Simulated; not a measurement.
# The PbSe/SnTe superlattice along [001]: levels across the interface, part 3 of 3

Wanted: how the levels line up in the PbSe/SnTe superlattice along [001]. Spin–orbit coupling is left out of the bands throughout.

DFT, LDA, plane-wave PAW, default files, scalar-relativistic.

So far, gap on the k-mesh (eV): step 3 (An end member: PbSe) 0.230.

## (4) An end member: SnTe

System of this step: SnTe. The structure is tetragonal, space group I4/mmm (No. 139). The conventional cell has a = 4.456 Å, b = 4.456 Å, c = 6.060 Å, α = 90.00°, β = 90.00°, γ = 90.00°. Nearest to Sn lie 6 Te at 3.03 to 3.15 Å. Nearest to Te lie 6 Sn at 3.03 to 3.15 Å. Farther neighbours and most contacts between anions are not listed.

The pure end member fixes one end of the scale.

input.yaml

```yaml
crystal:
  lattice:
    - [4.455974803, 0.0, 0.0]
    - [0.0, 4.455974803, 0.0]
    - [0.0, 0.0, 6.060293839]
  atoms:
    - { symbol: Sn, position: [0.0, 0.0, 0.0] }
    - { symbol: Te, position: [0.5, 0.5, 0.0] }
    - { symbol: Sn, position: [0.5, 0.5, 0.5] }
    - { symbol: Te, position: [0.0, 0.0, 0.5] }
kpoints:
  mp_grid: { grid: [8, 8, 6] }
scf:
  occupations: { method: fermi_dirac, width: 0.02 }
  n_extra_bands: 8
hamiltonian:
  xc: lda
  pseudopotentials: { kind: paw }
output:
  forces: true
  stress: true
  write_potential: true
  volumetric_format: []
  dos:
    projected: true
    de: 0.05
    e_range: [-30, 12]
    nscf_kmesh: { grid: [10, 10, 8] }
```

Command:

```bash
dft run input.yaml --threads 3 --pin off --max-ram 8192MiB --backend cpu --events-out ev --progress --plain --runs-dir out
```

Numbers of over 12 decimals in the logs are rounded to 6 here.

Output:

```text
[...]
Crystal: 4 atoms, lattice volume = 120.331 Å³
Basis set: ecut = 420 eV, 2389 PW (Γ)
Bands: 38, of which v1, the nominal top of the filled ones, is band 30 counted from 1 (29 counted from 0)
Symmetry: 32 space group operations
[...]
k-points: 60 of 384
[...]
SCF iter   1: F=—  HF=-25414.505500 eV  |F-HF|=—  |Δ(HF+E_count)|=         —  Δρ=5.54e-3  dr2=1.58e-2  ethr=1.77e-3  ⟨swp⟩=8.4  Hψ=10918  notcnv=0  defer=2
[...]
SCF iter   6: F=-25414.495379 eV  HF=-25414.495379 eV  |F-HF|=1.79e-8  |Δ(HF+E_count)|=   2.35e-7  Δρ=5.32e-6  dr2=3.23e-8  ethr=1.67e-10  ⟨swp⟩=13.8  Hψ=17349  notcnv=0
SCF 1 converged in 6 iterations: F = -25414.495379 eV  dr2 = 3.23e-8
[...]
SCF converged after 6 iterations
Free energy (F): -25414.495379 eV
[...]
Internal energy: -25414.495376 eV  (E = F + TS)
E sigma→0 (E₀):  -25414.495377 eV
Entropy (-TS):   -0.000004 eV (-0.001 meV/atom)
Fermi energy:    9.970318 eV
[...]
--- Stress (GPa, compression-positive) ---
       -1.373686       0.000000       0.000000
        0.000000      -1.373686       0.000000
        0.000000       0.000000       4.572899
  P = ⅓ Tr σ = 0.6085 GPa (6.085 kbar)
--- Band table (eV; the first three rows and the last of 60) ---
  k-point 0: bands = [... 26 lower, 5.9700, 7.4273, 7.8764, 7.8764, 11.9267, 12.9954, 12.9954, 14.0160, ... 4 higher]
  k-point 1: bands = [... 26 lower, 6.0673, 7.7003, 7.7003, 8.2309, 12.0281, 12.7357, 13.0143, 13.0143, ... 4 higher]
  k-point 2: bands = [... 26 lower, 6.3484, 7.2719, 7.2719, 9.4322, 11.0153, 12.3315, 13.2024, 13.2024, ... 4 higher]
  k-point 59: bands = [... 26 lower, 5.0033, 5.0033, 9.3876, 9.3876, 10.9302, 10.9302, 14.5997, 14.5997, ... 4 higher]
```

Run time: 18 s. Hardware: 3 threads of Intel Xeon at 2.80GHz (Skylake/Cascade Lake), shared host; peak memory 0.54 GiB.

This step gave:

```yaml
free_energy: -25414.4954 eV
fermi_energy: 9.970 eV
pressure: 0.6085 GPa
gap_on_the_k_mesh: 0.3142 eV
share_of_occupied_states_in_no_projected_shell: 0.0032 of the occupied states in the window
```

Maxima picked by a test of local sharpness, so broad peaks and shoulders can be missing; peaks within 0.45 eV of a curve's cut are left out. Valence peaks, by row:

```tsv
photon energy (eV)	binding energy (eV)	height (% of the maximum within 13 eV)	main shell	its share (%)
21.2	7.678	25.79	Te 5p	94.28
21.2	2.878	94.43	Te 5p	82.54
21.2	2.178	100	Te 5p	86.54
21.2	0.9282	66.89	Te 5p	86.77
150	21.68	663.9	Sn 4d	99.9
150	11.53	100	Te 5s	87.33
150	7.628	72.45	Sn 5s	68.87
150	2.178	69.61	Te 5p	71.33
150	0.9282	59.03	Te 5p	56.41
1487	21.68	1998	Sn 4d	99.96
1487	11.53	100	Te 5s	80.24
1487	7.628	75.18	Sn 5s	59.61
1487	2.178	94.07	Te 5p	73.6
1487	0.9282	74.36	Te 5p	62.44
2150	21.68	1439	Sn 4d	99.95
2150	11.53	100	Te 5s	82.6
2150	7.628	75.06	Sn 5s	61.36
2150	2.178	91.54	Te 5p	73.96
2150	0.9282	72.87	Te 5p	62.3
8048	21.68	263.1	Sn 4d	99.75
8048	11.53	100	Te 5s	89.8
8048	7.628	69.72	Sn 5s	70.69
8048	2.178	62.49	Te 5p	71.37
8048	0.9282	54.09	Te 5p	55.31
```

From the valence-band maximum. Planar mean, electrostatic potential against z:

```tsv
z (Å)	planar mean, electrostatic potential (eV)
0.00	-1.32
0.13	-1.74
0.27	-2.78
0.54	-4.47
0.67	-4.13
0.81	-2.87
0.94	-1.10
1.08	0.472
1.35	2.00
1.48	2.22
1.62	2.15
1.75	1.77
1.89	1.04
2.02	-0.251
2.29	-3.60
2.42	-4.43
2.56	-4.27
2.69	-3.36
2.83	-2.21
3.10	-1.43
3.23	-2.21
3.37	-3.36
3.50	-4.27
3.64	-4.43
3.91	-2.01
4.04	-0.251
4.17	1.04
4.31	1.77
4.44	2.15
4.58	2.22
4.85	1.46
4.98	0.472
5.12	-1.10
5.25	-2.87
5.39	-4.13
5.66	-3.88
5.79	-2.78
5.93	-1.74
```

The spectra weight each projected shell by its atomic cross section (Dirac–Hartree–Slater) and angular factor, for unpolarised light with the analyser at 54.7° from the beam. Broadening, on top of any smearing of the DOS itself: a Gaussian of 0.2 eV and a Lorentzian of 0.1 eV plus 0.05 times the binding energy (full widths), Fermi edge at 77 K. Curves are cut 10 eV under the photon energy, above any shell that the free atom's threshold puts out of reach, or at the lower edge of the window: 11.2 eV at 21.2 eV, 23.2 eV at 150 eV, 23.2 eV at 1486.7 eV, 23.2 eV at 2150 eV and 23.2 eV at 8047.8 eV. Dipole terms alone, which is rough above 3 keV; no background, satellites or final-state effects.

Share of each shell in the spectrum's area (%), by photon energy:

```tsv
shell	21.2 eV	150 eV	1486.7 eV	2150 eV	8047.8 eV
Sn 5s	0.2	7.4	2.7	3.7	12.9
Sn 5p	16.2	3.1	1.8	2.3	4.7
Sn 4d	0.0	69.0	85.6	81.0	48.0
Te 5s	0.1	9.4	3.6	4.8	17.1
Te 5p	83.5	11.0	6.3	8.1	17.4
```

## (5) Outcome

In words: No offset is given: the route used here needs clear gaps, and this functional, which underestimates gaps, leaves none in the superlattice. A full set of core levels wasn't obtained in this session. At 21.2 eV the valence spectrum has its highest listed peaks within 10.8 eV at 0.6 eV (Te 5p), 1.7 eV (Se 4p), 2.3 eV (Se 4p) and 2.8 eV (Se 4p). At 1486.7 eV the valence spectrum has its highest listed peaks within 13 eV at 1.6 eV (mixed, Se 4p leading), 2.3 eV (mixed, Se 4p leading), 2.8 eV (mixed, Se 4p leading), 11.2 eV (Te 5s) and 12.7 eV (Se 4s), and the deeper Pb 5d line at 17.0 eV is higher still (without the spin–orbit splitting that a measurement shows). The shell named is the one with most of the intensity, cross sections included, not always the one with most states there. The k-mesh shows a small opening between filled and empty bands, but along the path they come within 0.05 eV of each other or close in steeply between the sampled points, which is below what this mesh and smearing resolve, so no gap is quoted; energies count from the top of the filled bands on the mesh, a little under the Fermi level. Semilocal functionals put filled localised shells such as Pb 5d too near the top of the filled states. Spin–orbit coupling is left out, which matters for the heavy atoms here.

[Logs are printed without paths, hosts, clocks, repeated set-up lines and the standing remarks that a program may print on its own settings, such as how far it seeks lower states.]

[Hosts, paths, dates, database ids (printed as entryN), source tags and the programs' standing remarks are cut or masked in the printed files.]

[Maps of the electrostatic potential energy from the program leave out the sawtooth potential of an applied field or a dipole correction, so their vacuum need not be flat; work functions include it.]
